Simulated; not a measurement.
# Charge state 0 of Ti_C in C (Fd-3m), part 2 of 2

Aim: the structure, spin and electronic states of Ti_C in C (Fd-3m) with charge 0. The model is a cell of 128 host atoms with 1 C taken out and 1 Ti put in.

Plane-wave PAW DFT, PBEsol; relaxation and single points of a defect supercell.

So far: The structure; Geometry, PBEsol.

## Step 3: Levels and charges at this geometry

Level of this step: plane-wave PAW DFT, PBEsol; single point of a neutral defect supercell on the structure relaxed with PBEsol; PAW set soft_1.

Defect states can disperse in a cell of this size, so the energy is taken again at a 2×2×2 shifted mesh, on the relaxed structure. This run also reports how far each state near the gap is spread.

The sampling is now a 2×2×2 shifted mesh.

Input file q0.point/input.yaml:

```yaml
crystal:
  checkpoint: "../q0.relax.run"
  host: checkpoint
basis:
  ecutwfc: 420
  xc_grid: 2
hamiltonian:
  xc: pbesol
  pseudopotentials: { kind: paw, paw: { folder: soft_1 }, xc_functional: pbe }
kpoints:
  mp_grid: { grid: [2, 2, 2], shift: [0.5, 0.5, 0.5] }
scf:
  occupations: { method: fermi_dirac, width: 0.01 }
  max_iter: 100
output:
  forces: true
  eigenvalues: true
  charged_corrections:
    epsilon: 5.87
    static_epsilon: 5.87
    defect_position: [0.5, 0.5, 0.5]
  eigenstates: { localisation: true }
  populations: true
  band_densities: [{ bands: [v1, v1] }, { bands: [c1, c1] }]
  write_density: true
  write_potential: true
  volumetric_format: npy
  elf: true
checkpoint:
  read: "../q0.relax.run"
  write: "../q0.point.run"
  compress: false
  write_wavefunctions: false
  write_every: 100000
```

Command:

```sh
dft run input.yaml --threads 4 --pin off --max-ram 7536MiB --backend cpu --events-out ev --progress --plain --runs-dir out
```

Numbers of over 12 decimals in the logs are rounded to 6 here.

The log of the run:

```text
[...]
Warning: the atoms were moved onto the symmetric positions of the space group found under crystal.symmetry.tolerance 1.0e-5 (fractional; [...]
Warning: at least one further symmetry operation maps every atom of the structure, as the run holds it, onto an atom to within 2.02e-5 (fractional), and is not used: no operation is sought that the atoms, as the run holds them, miss by more than 2.00e-5, [...]
Warning: checkpoint.read: the run can stay near the saved state's solution: 82 site(s) moved relative to the saved geometry (max |Δs| = 4.089e-6 fractional); [...]
crystal.checkpoint: the structure is that of <dir>, a `relax` run, at its step 12: its result, under pbesol at a charge of 0 e; 128 atoms read, 0 with a starting moment; crystal.structure_sha256 for this input is
[...]
Crystal: 128 atoms, lattice volume = 718.100 Å³
Basis set: ecut = 420 eV, 14163 PW (Γ), exchange–correlation on 144×144×144 points (8 copies of the dense FFT grid, shifted against one another)
Bands: 388, of which v1, the nominal top of the filled ones, is band 260 counted from 1 (259 counted from 0)
Symmetry: 2 space group operations
[...]
k-points: 3 of 8 (time reversal used)
[...]
iter 1 solved again at ethr=6.11e-6 eV; its pass at ethr=3.10e-3 eV (dr2=3.18e-2 eV) is discarded
[...]
SCF iter   6: F=-33791.639327 eV  HF=-33791.639327 eV  |F-HF|=3.39e-9  |Δ(HF+E_count)|=   1.36e-8  Δρ=6.94e-7  dr2=4.64e-9  ethr=1.69e-11  ⟨swp⟩=6.0  Hψ=5625  notcnv=0
SCF 1 converged in 6 iterations: F = -33791.639327 eV  dr2 = 4.64e-9
[...]
SCF converged after 6 iterations
Free energy (F): -33791.639327 eV
[...]
Internal energy: -33791.639327 eV  (E = F + TS)
E sigma→0 (E₀):  -33791.639327 eV
Fermi energy:    15.641657 eV
[...]
--- Forces (eV/Å), atoms counted from 1 ---
  atom   1  C      0.03423918     0.03220456     0.03220456
  atom   2  C     -0.03453312    -0.03488896    -0.03488896
  [... 50 atoms left out ...]
  atom  53  C      0.10106095     0.02534046     0.02534046
  atom  54  C     -0.07857787     0.07474399     0.07474399
  [... 23 atoms left out ...]
  atom  78  C      0.07359687    -0.07831841     0.07622520
  [... 4 atoms left out ...]
  atom  83  C      0.02522702     0.02559813     0.10082498
  atom  84  C      0.07359687     0.07622520    -0.07831841
  atom  85  Ti    -0.16764875    -0.17024498    -0.17024498
  atom  86  C     -0.07221877    -0.06975631    -0.06975631
  atom  87  C      0.05141277     0.05156426     0.02065059
  [... 5 atoms left out ...]
  atom  93  C      0.05141277     0.02065059     0.05156426
  [... 23 atoms left out ...]
  atom 117  C      0.02188033     0.05073451     0.05073451
  [... 11 atoms left out ...]
  max |Σ_I F_I| component: 4.42e-6 eV/Å
--- Band table (eV) ---
[...]
[... further k-points left out ...]
--- Löwdin populations: 128 sites ---
  site symbol       q [e]
     0      C      3.9872
     1      C      3.9878
  [... 50 atoms left out ...]
    52      C      4.0101
    53      C      4.1637
  [... 23 atoms left out ...]
    77      C      4.1637
  [... 4 atoms left out ...]
    82      C      4.0101
    83      C      4.1637
    84     Ti     11.1654
    85      C      4.2560
    86      C      3.9815
  [... 5 atoms left out ...]
    92      C      3.9815
  [... 23 atoms left out ...]
   116      C      3.9815
  [... 11 atoms left out ...]
  spilling = 0.003248 (of n_electrons = 520.000000)
--- Band densities, each state counted as filled ---
  window                                       electrons  max residual (eV)  cut levels
  bands: [v1, v1]                               2.000000             3.4e-9           1
  bands: [c1, c1]                               2.000000             1.3e-4           1
```

The job ended after 85 s (4 threads of Arm Neoverse V2, shared host; peak memory 4 GiB; 5.5 min of CPU time).

Under PBEsol at a 2×2×2 shifted mesh the largest force component on this structure is 0.17 eV/Å, so it isn't at rest in these settings.

From eigenstates.tsv, first k-point; energies on the run's zero. The participation number counts the atoms that a state is spread over, of 128; bands count from 0.

```csv
spin,band,energy (eV),occupation,participation,largest share on,share
both,254,12.819,2.00,32.9,C86,0.13
both,255,13.219,2.00,69.7,Ti85,0.05
both,256,13.219,2.00,69.6,C54,0.06
both,257,13.452,2.00,12.7,C86,0.22
both,258,13.958,2.00,13.1,Ti85,0.20
both,259,13.958,2.00,13.1,Ti85,0.20
both,260,17.252,0.00,2.9,Ti85,0.58
both,261,17.252,0.00,2.9,Ti85,0.58
both,262,18.076,0.00,48.1,Ti85,0.10
both,263,18.076,0.00,48.2,Ti85,0.10
both,264,18.146,0.00,67.3,Ti85,0.07
```

Under PBEsol at the first k-point of a 2×2×2 shifted mesh, the highest filled state is spread over 13 of 128 atoms, and the lowest empty one, 3.29 eV above it, is spread over 3 of 128 atoms.

Valence electrons by atom (Löwdin), nearest atoms first, with the excess over far atoms of the same element, which can also hold differences between inequivalent host sites (the log counts sites from 0):

```csv
atom,distance from the centre (Å),electrons,excess
Ti85,0.49,11.165,-
C86,1.57,4.256,0.268
C84,1.87,4.164,0.176
C54,1.87,4.164,0.176
C78,1.87,4.164,0.176
C93,2.50,3.982,-0.006
C117,2.50,3.982,-0.006
C87,2.50,3.982,-0.006
```

Smooth density of the highest filled band in the ac plane at fractional y = 0.500, through the centre, with atoms of C and Ti within 0.45 Å of it.

Ten steps, logarithmic in the rise over the least value, from '_' (0.00 Å⁻³) to '@' (0.32 Å⁻³), each cell a mean:
```
====::......................::..........................
--==::..............__......::::........................
::--::::::....................::......__................
..::--====--::..........................................
....--==++++==..::........::............................
......::--====----::......::::..........................
............--====::........::::........................
..........::----::..........::::......__..........__....
..........::--::--====--................................
....::--::::::..==**##**==..............................
::..::--==--::::--**##%%##--__......::::::......::::....
::::..::--==--::::--++##@@%%--__......::::::........::::
..::....::----::::..::==@@@@%%==::..........::..........
......................--**%%%%%%++--....................
........................::--**####++::..............__..
............................==**##**--..................
........................::::..--====::::==--::..........
..........................::::::....::--==--............
......__..................------::::----::====--........
........__................--====::..::::..--++==::......
........____................--==--........--++++--......
..............................::--::......::--==::::::..
..........................::::..................::--====
::::........................::::................::----==
```
Columns run along a (10.1 Å), rows up along c (10.1 Å). Atoms in or near the plane, at fractional coordinates: C at (0.00, 0.00), C at (0.00, 0.25), C at (0.00, 0.50), C at (0.00, 0.75), C at (0.25, 0.00), C at (0.25, 0.25), C at (0.24, 0.50), C at (0.24, 0.76), C at (0.50, 0.00), C at (0.50, 0.24), Ti at (0.48, 0.48), C at (0.50, 0.75), C at (0.75, 0.00), C at (0.76, 0.24) and more.

Smooth density of the lowest empty band in the ac plane at fractional y = 0.500, through the centre, with atoms of C and Ti within 0.45 Å of it.

Values in Å⁻³, 13 rows by 16 columns, each cell a mean:
```
0.00 0.00 0.00 0.00 0.00 0.00 0.00 0.00 0.00 0.00 0.00 0.00 0.00 0.00 0.00 0.00
0.00 0.00 0.00 0.00 0.00 0.00 0.00 0.00 0.00 0.00 0.00 0.00 0.00 0.00 0.00 0.00
0.00 0.00 0.00 0.00 0.00 0.00 0.00 0.00 0.00 0.00 0.00 0.00 0.00 0.00 0.00 0.00
0.00 0.00 0.00 0.00 0.01 0.00 0.00 0.00 0.01 0.01 0.00 0.00 0.00 0.00 0.00 0.00
0.00 0.00 0.00 0.01 0.00 0.00 0.03 0.02 0.01 0.00 0.00 0.00 0.00 0.00 0.00 0.00
0.00 0.01 0.01 0.02 0.01 0.01 0.06 0.22 0.03 0.01 0.01 0.01 0.00 0.01 0.00 0.00
0.00 0.00 0.01 0.01 0.01 0.03 0.29 0.71 0.36 0.07 0.01 0.01 0.00 0.00 0.00 0.00
0.00 0.00 0.00 0.00 0.00 0.00 0.06 0.37 0.29 0.10 0.03 0.00 0.00 0.00 0.00 0.00
0.00 0.00 0.00 0.00 0.00 0.01 0.00 0.02 0.04 0.01 0.00 0.00 0.00 0.00 0.00 0.00
0.00 0.00 0.00 0.00 0.00 0.00 0.00 0.00 0.01 0.01 0.00 0.01 0.00 0.00 0.00 0.00
0.00 0.00 0.00 0.00 0.00 0.00 0.00 0.00 0.01 0.01 0.00 0.00 0.00 0.00 0.00 0.00
0.00 0.00 0.00 0.00 0.00 0.00 0.00 0.00 0.01 0.01 0.00 0.00 0.00 0.00 0.00 0.00
0.00 0.00 0.00 0.00 0.00 0.00 0.00 0.00 0.00 0.00 0.00 0.00 0.00 0.00 0.00 0.00
```
Columns run along a (10.1 Å), rows up along c (10.1 Å). Atoms in or near the plane, at fractional coordinates: C at (0.00, 0.00), C at (0.00, 0.25), C at (0.00, 0.50), C at (0.00, 0.75), C at (0.25, 0.00), C at (0.25, 0.25), C at (0.24, 0.50), C at (0.24, 0.76), C at (0.50, 0.00), C at (0.50, 0.24), Ti at (0.48, 0.48), C at (0.50, 0.75), C at (0.75, 0.00), C at (0.76, 0.24) and more.

ELF in the ac plane at fractional y = 0.500, through the centre, with atoms of C and Ti within 0.45 Å of it. It is the smooth field of the valence electrons, not physical close to the nuclei.

Ten even steps from '0' (0.07) to '9' (0.86), each cell a mean:
```
2463244346325424632542463255
8972004897300589720048972004
7885213688510369851026985103
7757866775775577577557757755
8977984797798579779857977984
1786771178688217868821786882
3563145455225424632542463254
8972016886201589720058972004
7884114677400478852026985102
7757656767510378667557757755
8977974786444358879857977985
1786881166147874788821786882
2563254355137785134542563254
8972015897205775100148972004
6885102688510123321026985102
7756755775665335775447757755
7977985797798678768857977985
1786782168678217857831786782
2463244346325423644541364244
8973004897301588730137983004
6885102688510269841026995102
7756755775675577666557766655
7977985797798579779857977985
1786782178688217868821786882
```
Columns run along a (10.1 Å), rows up along c (10.1 Å). Atoms in or near the plane, at fractional coordinates: C at (0.00, 0.00), C at (0.00, 0.25), C at (0.00, 0.50), C at (0.00, 0.75), C at (0.25, 0.00), C at (0.25, 0.25), C at (0.24, 0.50), C at (0.24, 0.76), C at (0.50, 0.00), C at (0.50, 0.24), Ti at (0.48, 0.48), C at (0.50, 0.75), C at (0.75, 0.00), C at (0.76, 0.24) and more.

## Step 4: What came out

| Quantity | Value |
| --- | --- |
| charge | 0 |
| total moment | none, the run has no spin polarisation |
| energy gained in the first finished relaxation of this state as set up | 18.26 eV, from the randomly displaced start |
| largest displacement from the ideal sites | 0.49 Å |
| neighbours of Ti85 | C 1.79, C 1.79, C 1.79, C 2.07, C 2.18, C 2.18, C 2.18 Å |
| move of Ti85 off its site | 0.49 Å |
| highest filled state at the first k-point | spread over 13 of 128 atoms |
| lowest empty state at the first k-point | 3.29 eV above it, spread over 3 of 128 atoms |

At charge 0 the cell relaxes by 18.26 eV from its start (a figure that depends in part on that start) in its first finished relaxation; after the last one (PBEsol) atoms stand up to 0.49 Å from the ideal sites; at the first k-point the highest filled state is spread over 13 of 128 atoms and the lowest empty one lies 3.29 eV above it. place-levels (PBEsol) holds charge 0 at 0 μB (lowest) and 2 μB (2.52 eV over the lowest), and puts (+1/0) at 0.00 eV (with band filling) and (0/−1) at 3.66 eV above the valence top, with a gap of 4.02 eV. The energy fell by 18.258 eV from the randomly displaced start; against the sites as typed, Ti85 ends farthest off, by 0.49 Å. Keep in mind: PBEsol makes the gap too small and tends to spread out bound carriers; force components of up to 0.17 eV/Å remain in a run at the final settings.

[Logs are printed without paths, hosts, clocks, repeated set-up lines and the standing remarks that a program may print on its own settings, such as how far it seeks lower states.]

[Hosts, paths, dates, database ids (printed as entryN), source tags and the programs' standing remarks are cut or masked in the printed files.]

[A defect's name tells the site on which it was built; relaxed atoms can leave that site.]

[For some hosts the program warned that the k-mesh of the response run may be too coarse for force constants and the static dielectric constant; such warnings are not shown here.]
